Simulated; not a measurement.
## ThIr2 (Fd-3m) as a conductor: channels at the Fermi level

Wanted: the ballistic conductance of ThIr2 (Fd-3m) along low-index directions, as a figure of merit for narrow wires.

Main program and level: unnamed code; plane-wave DFT, LDA, PAW files; ballistic transport by layer matching (Landauer), zero bias, in the first sound run; inputs show where later runs differ.

## Step 1: Starting point

Symmetry: Fd-3m, No. 227, cubic system. The conventional cell has a = 7.687 Å, b = 7.687 Å, c = 7.687 Å, α = 90.00°, β = 90.00°, γ = 90.00°. Th has 12 Ir at 3.19 Å and 4 Th at 3.33 Å nearest. Nearest to Ir lie 6 Ir at 2.72 Å and 6 Th at 3.19 Å. Farther neighbours are not listed.

Structure file:

```cif
data_structure
_symmetry_space_group_name_H-M 'P 1'
_symmetry_Int_Tables_number 1
_cell_length_a 5.4353
_cell_length_b 5.4353
_cell_length_c 5.4353
_cell_angle_alpha 60.000
_cell_angle_beta 60.000
_cell_angle_gamma 60.000
_cell_volume 113.54
loop_
_atom_site_label
_atom_site_type_symbol
_atom_site_fract_x
_atom_site_fract_y
_atom_site_fract_z
_atom_site_occupancy
Th1 Th 0.00000 0.00000 0.00000 1
Th2 Th 0.25000 0.25000 0.25000 1
Ir3 Ir 0.62500 0.62500 0.12500 1
Ir4 Ir 0.62500 0.12500 0.62500 1
Ir5 Ir 0.62500 0.62500 0.62500 1
Ir6 Ir 0.12500 0.62500 0.62500 1
```

## Step 2: Ground state

A single point of the primitive cell comes first: the pressure and the density of states show where the cell and the Fermi level stand.

input.yaml

```yaml
crystal:
  lattice:
    - [0.0, 3.8433472604, 3.8433472604]
    - [3.8433472604, 0.0, 3.8433472604]
    - [3.8433472604, 3.8433472604, 0.0]
  atoms:
    - { symbol: Th, position: [0.0, 0.0, 0.0] }
    - { symbol: Th, position: [0.25, 0.25, 0.25] }
    - { symbol: Ir, position: [0.625, 0.625, 0.125] }
    - { symbol: Ir, position: [0.625, 0.125, 0.625] }
    - { symbol: Ir, position: [0.625, 0.625, 0.625] }
    - { symbol: Ir, position: [0.125, 0.625, 0.625] }
hamiltonian:
  xc: lda
scf:
  occupations: { method: fermi_dirac, width: 0.1 }
kpoints:
  mp_grid: { grid: [9, 9, 9] }
output:
  dos: { projected: false, e_range: [-8, 6], de: 0.05 }
  forces: true
  stress: true
  write_potential: true
  write_density: true
  volumetric_format: npy
  elf: true
```

Run with:

```sh
$ dft run input.yaml --threads 8 --pin off --max-ram 15360MiB --backend cpu --events-out ev --progress --plain --runs-dir out
```

Numbers of over 12 decimals in the logs are rounded to 6 here.

Log:

```text
Engine: dft, aarch64-unknown-linux-gnu
Pseudopotentials: kind: paw
Pseudopotential: Th, paw, valence charge 12, recommended cutoff 420 eV (normal), Th.paw
Pseudopotential: Ir, paw, valence charge 17, recommended cutoff 420 eV (normal), Ir.paw
Functional definition: SPW92
  exchange = slater_x
  correlation = pw_c
Crystal: 6 atoms, lattice volume = 113.543 Å³
Basis set: ecut = 420 eV, 2229 PW (Γ)
Bands: 56, of which v1, the nominal top of the filled ones, is band 46 counted from 1 (45 counted from 0)
Symmetry: 48 space group operations
Space group: Fd-3m (ITA 227), of the structure as read, at distance tolerance 4.8e-5 Å
k-points: 35 of 729
Non-local potential: Th, projectors of the file, l = 0: 3, l = 1: 2, l = 2: 2, l = 3: 3
Non-local potential: Ir, projectors of the file, l = 0: 3, l = 1: 2, l = 2: 2, l = 3: 1
PAW form: soft (Blöchl's): semilocal exchange-correlation on the pseudo side does not see the compensation charge
PAW frozen core: Th, regenerated for the run's functional, and the local potential with it (the file was generated under x = pbe(κ = 0.804, μ = 0.219515), c = pbe(β = 0.066725))
PAW frozen core: Ir, regenerated for the run's functional, and the local potential with it (the file was generated under x = pbe(κ = 0.804, μ = 0.219515), c = pbe(β = 0.066725))
PAW one-centre angular grid: Th, 590 points (default); XC on 64 Gauss nodes
PAW one-centre angular grid: Ir, 590 points (default); XC on 64 Gauss nodes
Initial density: superposition of atomic densities (neutral atoms: chi_scale 0, normalization atom), corrected by the library's trained network
Initial wavefunctions: pseudopotential atomic-orbital guess
Functional: x = slater, c = lda
SCF iter   1: F=—  HF=-72403.111350 eV  |F-HF|=—  |Δ(HF+E_count)|=         —  Δρ=4.96e-3  dr2=1.24e-2  ethr=1.77e-3  ⟨swp⟩=6.4  Hψ=7073  notcnv=0
preconditioner: auto → Kerker (q_TF=auto, 2.634 Å⁻¹)  [metal: Δε(μ)=0.026 eV  Ē_g=7.756 eV  σ=0.100 eV  W_gap=0.06  n_scr=26 (ndim 8)  ℏωp=26.1 eV  f_vac=0.000  D(μ)=5.64/eV (n_scr^D=58)]
SCF iter   2: F=—  HF=-72403.113060 eV  |F-HF|=—  |Δ(HF+E_count)|=   1.71e-3  Δρ=2.86e-3  dr2=4.60e-3  ethr=1.35e-5  ⟨swp⟩=2.3  Hψ=3352  notcnv=0
SCF iter   3: F=—  HF=-72403.111949 eV  |F-HF|=—  |Δ(HF+E_count)|=   1.11e-3  Δρ=7.12e-4  dr2=1.31e-3  ethr=5.00e-6  ⟨swp⟩=2.1  Hψ=3000  notcnv=0
SCF iter   4: F=—  HF=-72403.111818 eV  |F-HF|=—  |Δ(HF+E_count)|=   1.32e-4  Δρ=2.98e-4  dr2=2.50e-4  ethr=1.42e-6  ⟨swp⟩=1.0  Hψ=1960  notcnv=0
SCF iter   5: F=—  HF=-72403.111778 eV  |F-HF|=—  |Δ(HF+E_count)|=   3.94e-5  Δρ=3.43e-5  dr2=2.16e-6  ethr=2.71e-7  ⟨swp⟩=2.1  Hψ=2407  notcnv=0
SCF iter   6: F=—  HF=-72403.111780 eV  |F-HF|=—  |Δ(HF+E_count)|=   1.94e-6  Δρ=1.15e-5  dr2=2.08e-7  ethr=2.35e-9  ⟨swp⟩=2.0  Hψ=2911  notcnv=0
SCF iter   7: F=-72403.111780 eV  HF=-72403.111780 eV  |F-HF|=1.09e-8  |Δ(HF+E_count)|=   2.71e-8  Δρ=2.71e-6  dr2=1.30e-8  ethr=1.09e-10  ⟨swp⟩=11.0  Hψ=12586  notcnv=0
SCF 1 converged in 7 iterations: F = -72403.111780 eV  dr2 = 1.30e-8
  greatest PAW one-centre occupation: 1.000 electrons in one spin orbital (limit 2), on the Ir atom at site 5 (counted from 0), in its partial waves of l = 0
SCF converged after 7 iterations
Free energy (F): -72403.111780 eV
Harris-Foulkes:  -72403.111780 eV  (|F-HF|=1.09e-8)
Internal energy: -72402.932737 eV  (E = F + TS)
E sigma→0 (E₀):  -72403.022258 eV
Entropy (-TS):   -0.179043 eV (-29.841 meV/atom)
Fermi energy:    21.206416 eV
--- Per-component energies (eV) ---
  E_band       = -458.729381
  E_kinetic    = 2950.134756
  E_local      = -6772.355187  (includes V_loc(G=0)·N_el)
  E_nonlocal   = 647.211974
  E_hartree    = 2665.323895
  E_xc         = -1840.667790
  E_vxc        = -1560.631482  (∫ρ·V_xc dr)
  E_paw        = -59195.586724  (= ΣΔE_a)
  E_vpaw       = -1053.747342  (= ΣTr[D̂ρ^β])
  E_aug_tail   = 0.000185  (compensation charges beyond the density's cutoff)
  E_ewald      = -10859.122014
  E_core_change = 2.128167  (= ΣΔE_core)
  E_smearing   = -0.179043  (= −TS)
  E_closure    = 0.000000  (closes the sum)
  Σ components = -72403.111780   (vs F -72403.111780, Δ=0.00e0)
--- Forces (eV/Å), atoms counted from 1 ---
  atom   1  Th     0.00000000    -0.00000000     0.00000000
  atom   2  Th     0.00000000     0.00000000     0.00000000
  atom   3  Ir     0.00000000    -0.00000000     0.00000000
  atom   4  Ir     0.00000000    -0.00000000     0.00000000
  atom   5  Ir     0.00000000    -0.00000000     0.00000000
  atom   6  Ir     0.00000000    -0.00000000    -0.00000000
  max |Σ_I F_I| component: 3.70e-17 eV/Å
--- Stress (GPa, compression-positive) ---
       -9.231949      -0.000000       0.000000
        0.000000      -9.231949       0.000000
        0.000000       0.000000      -9.231949
  P = ⅓ Tr σ = -9.2319 GPa (-92.319 kbar)
--- Band table (eV; the first three rows and the last of 35) ---
  k-point 0: bands = [... 42 lower, 20.2952, 20.2952, 21.5773, 21.5773, 21.5773, 21.6427, 22.7419, 22.8840, ... 6 higher]
  k-point 1: bands = [... 42 lower, 20.3496, 20.3496, 21.0389, 21.3232, 21.3574, 21.3574, 22.7781, 22.7781, ... 6 higher]
  k-point 2: bands = [... 42 lower, 20.1344, 20.5981, 20.5981, 20.9968, 21.1709, 21.1709, 22.6659, 22.6659, ... 6 higher]
  k-point 34: bands = [... 42 lower, 19.7953, 19.8710, 20.7152, 20.9748, 21.7336, 21.9508, 22.6262, 22.6531, ... 6 higher]
```

The job ended after 5.2 s (8 threads of Arm Neoverse V2, shared host; peak memory 0.68 GiB; 19 s of CPU time).

In the SCF lines HF is the Harris–Foulkes energy and dr2 the Hartree energy of the density residual, in eV; the loop may stop once dr2 is under the threshold and the program's other checks hold. Hψ counts applications of the Hamiltonian.

This step gave:

```yaml
free_energy: -72403.1118 eV
energy_at_zero_smearing: -72403.0223 eV
fermi_energy: 21.21 eV
pressure: -9.232 GPa
```

The density of states has structure finer than the step of the table below, so its rows give means over 0.25 eV, whole bins alone (the curve runs from -8 to 1.5 eV). Peaks (eV: height): -3.850: 13.3, -3.750: 14.0, -3.350: 11.7, -2.900: 12.1, -1.400: 15.2, -0.550: 13.0, 1.400: 16.4.

Cut short of the highest computed levels, where the bands run out. Table of density of states by energy, zero at the Fermi level; means over each step:

```tsv
energy (eV)	density of states (states/eV a cell)
-7.75	0.498
-7.50	0.675
-7.25	0.990
-7.00	1.53
-6.75	1.51
-6.50	1.38
-6.25	0.687
-6.00	2.16
-5.75	4.43
-5.50	4.74
-5.25	3.99
-5.00	5.00
-4.75	7.09
-4.50	6.46
-4.25	8.31
-4.00	9.92
-3.75	10.5
-3.50	8.80
-3.25	8.12
-3.00	7.93
-2.75	8.74
-2.50	7.20
-2.25	6.35
-2.00	7.41
-1.75	5.78
-1.50	9.23
-1.25	11.8
-1.00	5.05
-0.75	4.29
-0.50	7.25
-0.25	4.08
0.00	6.63
0.25	4.51
0.50	3.87
0.75	4.03
1.00	0.312
1.25	7.87
```

ELF in the ac plane of a cell with a along [110], b along [-110] and c along [001] of the cube at fractional y = 0.000, with atoms of Th and Ir within 0.2 Å of it. It is the smooth field of the valence electrons, not physical close to the nuclei.

Ten even steps from '0' (0.03) to '9' (0.79), each cell a mean:
```
3333333223333333333333323333333
3333222333223333333322333223333
4432236886322344433225787522334
4432269778622344443248868842344
4432486016842344442268303862244
3321496107941233322279303972223
3211389779831123221159868951122
7641147887411467752126888620257
8983113432113898896112343211699
1695112222216961398312222213893
0496233333326940188323333323871
4884234444324874696223444322685
9852234444322589973233444332378
5422333443332245432233343332234
2233333333333322233333333333332
3344433333344433334433333334443
3357753333677533346764333477643
3477674334777743357676333676753
3476674335766743367576333675753
3367864334677633347775333578743
3334543333454333334554333455433
```
Columns run along a (10.9 Å), rows up along c (7.7 Å), edges of the conventional cell, whose origin can differ from the input's. Atoms in or near the plane, at fractional coordinates: Th at (0.00, 0.50), Th at (0.50, 0.50), Th at (0.25, 0.75), Th at (0.75, 0.75), Ir at (0.38, 0.12), Ir at (0.87, 0.12), Ir at (0.13, 0.13), Ir at (0.62, 0.13).

Valence density in the ac plane of a cell with a along [110], b along [-110] and c along [001] of the cube at fractional y = 0.000, with atoms of Th and Ir within 0.2 Å of it. It is the smooth field of the valence electrons, not physical close to the nuclei.

Ten steps, logarithmic in the rise over the least value, from '_' (0.2 e/Å³) to '@' (8.9 e/Å³), each cell a mean:
```
::::::::::::........::::::::::::::::::::::::......::::::::::::
::::........::::::::........::::::::........::::::........::::
--::......::==++++==::......::--::::..__..--==++==--..__..::::
::::..__::==++++++++==::__..::::::......--++++++++++--......::
....____--++++====++++::____........__..==++++==++++==..__....
..______--++++====++++::______..______..==**++==++**==..______
::..____::==++++++++==::____..::....____--++**++**++--____....
====::____::==++++==::____::======--..__..--++++++--..__..--==
++++==::____..::::..____::==++++++++--..__..::::::..__..--++++
==++++--______....______--++++==++**==::______..______::==**++
==++++--..__........__..--++++====**++::____......____::++**==
++++++--......::::......--++++++++++==..__..::::::..__..==++++
++++--..__..::::::::..__..--++++++==::......::::::......::==++
--::........::::::::........::----::......::::::::::......::--
......::::::::::::::::::::..........::::::::::::::::::::::....
..::--==++==::::::::==++==--::....--==++==--::::::--==++==--..
::--**%%%%##==::::==##%%%%**--::::++##%%%%++--::--**%%%%##++::
--++%%@@@@%%**----**%%@@@@%%++----##@@@@@@##==--==##@@@@@@**--
--++%%@@@@@@**----**@@@@@@%%++--==##@@@@@@%%==--==%%@@@@@@##--
::==##%%@@##++::::++##@@%%##==::--++%%@@%%**--::--**%%@@%%++--
::--==****++--....--++****==::::::--++**++==::..::==++**++--::
```
Columns run along a (10.9 Å), rows up along c (7.7 Å), edges of the conventional cell, whose origin can differ from the input's. Atoms in or near the plane, at fractional coordinates: Th at (0.00, 0.50), Th at (0.50, 0.50), Th at (0.25, 0.75), Th at (0.75, 0.75), Ir at (0.38, 0.12), Ir at (0.87, 0.12), Ir at (0.13, 0.13), Ir at (0.62, 0.13).

Electrostatic potential energy in the ac plane of a cell with a along [110], b along [-110] and c along [001] of the cube at fractional y = 0.000, with atoms of Th and Ir within 0.2 Å of it. With pseudopotentials it is smooth inside the atoms' cores, unlike the true potential.

Ten even steps from '0' (-66 eV) to '9' (23 eV), each cell a mean:
```
9999999999999999999999999999999
9999999889999999999999989999999
9999987667899999999998656899999
9999973113799999999985212589999
9999851001589999999973000379999
9999851001589999999973000379999
9999873113789999999985212589999
6789987557899876789987656789987
2478999889998642258999888999852
0048999999998400026899999998620
0048999999998400016899999998610
0258999999998510037999999999730
4589999999999754578999999999875
8899999999999988899999999999998
9999999999999999999999999999999
9998889999888999998889999988899
9864358998534689975347999743579
9731136996311479952124898421259
9731126996201379852014898410258
9853347997433589974236999632479
9987689999867899997678999876799
```
Columns run along a (10.9 Å; values clipped at the 3rd and 97th percentile), rows up along c (7.7 Å), edges of the conventional cell, whose origin can differ from the input's. Atoms in or near the plane, at fractional coordinates: Th at (0.00, 0.50), Th at (0.50, 0.50), Th at (0.25, 0.75), Th at (0.75, 0.75), Ir at (0.38, 0.12), Ir at (0.87, 0.12), Ir at (0.13, 0.13), Ir at (0.62, 0.13).

The pressure of -9.2 GPa shows that this functional would shrink the cell, by an amount that the stiffness sets; the lattice is kept as given.

## Step 3: Current along the normal of (100)

The cell is set up so that its first two vectors span the (100) plane. A perfect crystal passes every channel, so the count of right-moving states at the Fermi level is the result. The mesh across the current, 14×14, is finer than the density's, because channels open and close sharply across the zone. Energies from -0.27 to 0.27 eV in steps of 0.036 eV cover the slope of the Fermi function at 300 K, so the program can form a conductance.

System of this step: ThIr2. The structure is cubic, space group Fd-3m (No. 227). The conventional cell has a = 7.687 Å, b = 7.687 Å, c = 7.687 Å, α = 90.00°, β = 90.00°, γ = 90.00°. Th has 12 Ir at 3.19 Å and 4 Th at 3.33 Å nearest. Nearest to Ir lie 6 Ir at 2.72 Å and 6 Th at 3.19 Å. built on the (1 0 0) plane. Farther neighbours are not listed.

input.yaml

```yaml
crystal:
  lattice:
    - [5.4353138206, 0.0, 0.0]
    - [0.0, 5.4353138206, 0.0]
    - [0.0, 0.0, 7.6866945208]
  atoms:
    - { symbol: Th, position: [0.0, 0.0, 0.0] }
    - { symbol: Ir, position: [0.25, 0.5, 0.125] }
    - { symbol: Ir, position: [0.75, 0.5, 0.125] }
    - { symbol: Th, position: [0.5, 0.0, 0.25] }
    - { symbol: Ir, position: [0.0, 0.25, 0.375] }
    - { symbol: Ir, position: [0.0, 0.75, 0.375] }
    - { symbol: Th, position: [0.5, 0.5, 0.5] }
    - { symbol: Ir, position: [0.25, 0.0, 0.625] }
    - { symbol: Ir, position: [0.75, 0.0, 0.625] }
    - { symbol: Th, position: [0.0, 0.5, 0.75] }
    - { symbol: Ir, position: [0.5, 0.25, 0.875] }
    - { symbol: Ir, position: [0.5, 0.75, 0.875] }
hamiltonian:
  xc: lda
scf:
  occupations: { method: fermi_dirac, width: 0.1 }
kpoints:
  mp_grid: { grid: [7, 7, 5] }
output:
  transmission:
    leads: [[0, 0]]
    kmesh: [14, 14]
    e_range: [-0.27, 0.27]
    de: 0.036
```

Log:

```text
[...]
Crystal: 12 atoms, lattice volume = 227.085 Å³
Basis set: ecut = 420 eV, 4429 PW (Γ)
Bands: 111, of which v1, the nominal top of the filled ones, is band 92 counted from 1 (91 counted from 0)
Symmetry: 32 space group operations
[...]
k-points: 30 of 245
[...]
SCF iter   1: F=—  HF=-144806.228090 eV  |F-HF|=—  |Δ(HF+E_count)|=         —  Δρ=5.08e-3  dr2=2.73e-2  ethr=1.77e-3  ⟨swp⟩=6.6  Hψ=12393  notcnv=0
[...]
SCF iter   7: F=-144806.223651 eV  HF=-144806.223651 eV  |F-HF|=2.05e-8  |Δ(HF+E_count)|=   1.43e-7  Δρ=2.57e-6  dr2=2.48e-8  ethr=5.43e-11  ⟨swp⟩=5.6  Hψ=10110  notcnv=0
SCF 1 converged in 7 iterations: F = -144806.223651 eV  dr2 = 2.48e-8
[...]
transmission: 80 of 720 steps passed
transmission: 160 of 720 steps passed
[...]
transmission: 720 of 720 steps passed
SCF converged after 7 iterations
Free energy (F): -144806.223651 eV
[...]
Internal energy: -144805.866154 eV  (E = F + TS)
E sigma→0 (E₀):  -144806.044903 eV
Entropy (-TS):   -0.357497 eV (-29.791 meV/atom)
Fermi energy:    21.206334 eV
[...]
--- Band table (eV; the first three rows and the last of 30) ---
  k-point 0: bands = [... 88 lower, 20.4463, 20.4463, 21.4075, 21.4075, 21.5771, 21.5773, 21.5773, 21.6432, ... 15 higher]
  k-point 1: bands = [... 88 lower, 20.4000, 20.6908, 21.0193, 21.1726, 21.2249, 21.2930, 21.2930, 21.6826, ... 15 higher]
  k-point 2: bands = [... 88 lower, 20.7225, 20.7241, 20.7388, 20.8407, 20.9172, 20.9172, 21.0972, 21.6113, ... 15 higher]
  k-point 29: bands = [... 88 lower, 20.6735, 20.6895, 21.0022, 21.0046, 21.6653, 21.7713, 21.9532, 21.9768, ... 15 higher]
--- Transmission ---
  basis      : 261 plane waves across, 20 finite elements along
  points     : 36, standing for a mesh of 14 x 14
  filling    : by the input's occupations and mesh, since the crystals that have channels conduct as metals do. If one of these is a semiconductor, that mesh has misplaced its level
  energies   : 16 from -0.270000 to 0.270000 eV about the Fermi level, 0.036000 eV apart; the leads are filled to 0.000000 eV, and channels, transmission and decay are at 0.018000 eV
  crystal 0  : Ir8Th4, at the sites [0, 0], period 7.6867 Å: whole cells are its period
    offset         : up to 0.0000 Å between an atom of the period and one for which it stands
    filled         : 9.7 meV under the level at which it is neutral
    channels       : 2.581633e0 a spin
    conductance    : 6.9847e14 S/m² at 300 K; may be off by some 0.0 % by where its bands' edges are placed, 9.7 % from the k-mesh, 1.1 % from the distance to neutral
    slowest decay  : 0.0553 /Å at (0.5000, 0.1429)
```

Wall time 26 min (8 threads); peak memory 2.7 GiB.

Numbers from this step:

```
free energy                                : -144806.2237 eV
energy at zero smearing                    : -144806.0449 eV
cell area                                  : 29.54 Å²
ballistic conductance of the lead          : 6.98e14 S/m²
estimated errors of the lead's conductance : 0, 9.7, 1.1 % (band edges, k-mesh, distance from neutral)
lead conductance per cell                  : 2.663 G₀
```

Per spin. The open channels, zone mean, lead by energy, zero at the Fermi level:

```tsv
energy (eV)	open channels, zone mean, lead
-0.270	1.83
-0.234	1.83
-0.198	1.91
-0.162	1.99
-0.126	2.17
-0.090	2.38
-0.054	2.56
-0.018	2.52
0.018	2.58
0.054	3.03
0.090	2.56
0.126	2.64
0.162	2.32
0.198	2.28
0.234	2.30
0.270	2.13
```

Open channels over k1 and k2. At -0.0180 eV from the Fermi level (the log's summary may quote the solved energy on the other side of it).

Ten even steps from '0' (0.00) to '9' (6.00):
```
01155118115511
01555511155551
35555555555555
35555655565555
01556636366551
31155369635511
68155699965518
31155369635511
01556636366551
35555655565555
35555555555555
01555511155551
01155118115511
00033036303300
```
Columns: k1 (b1) from -0.5 to 0.429; rows upwards: k2 (b2) from -0.5 to 0.429.

K parallel (0, 0); listed up to 1.5 Å⁻¹. Im kz of the slowest decaying states against energy, zero at the Fermi level:

```tsv
energy (eV)	decay 1 (Å⁻¹)	decay 2 (Å⁻¹)	decay 3 (Å⁻¹)	decay 4 (Å⁻¹)
-0.270	0.124	0.270	0.343	0.486
-0.234	0.144	0.271	0.348	0.491
-0.198	0.161	0.272	0.353	0.496
-0.162	0.175	0.272	0.358	0.501
-0.126	0.188	0.273	0.362	0.505
-0.090	0.199	0.274	0.366	0.508
-0.054	0.209	0.274	0.369	0.512
-0.018	0.218	0.275	0.372	0.514
0.018	0.226	0.275	0.375	0.517
0.054	0.234	0.275	0.377	0.519
0.090	0.240	0.274	0.379	0.521
0.126	0.247	0.274	0.381	0.523
0.162	0.252	0.273	0.382	0.524
0.198	0.258	0.273	0.383	0.525
0.234	0.262	0.271	0.384	0.525
0.270	0.266	0.270	0.384	0.526
```

The program's largest error estimate for it is 9.7 %, from the k-mesh.

By hand: G/A = G0 N/A = 7.748×10⁻⁵ S × 2.663 / 29.54×10⁻²⁰ m² = 0.698×10¹⁵ S/m², with N the thermal mean of the channels per spin.

(Continued in part 2 of 2.)

[Logs are printed without paths, hosts, clocks, repeated set-up lines and the standing remarks that a program may print on its own settings, such as how far it seeks lower states.]

[Hosts, paths, dates, database ids (printed as entryN), source tags and the programs' standing remarks are cut or masked in the printed files.]
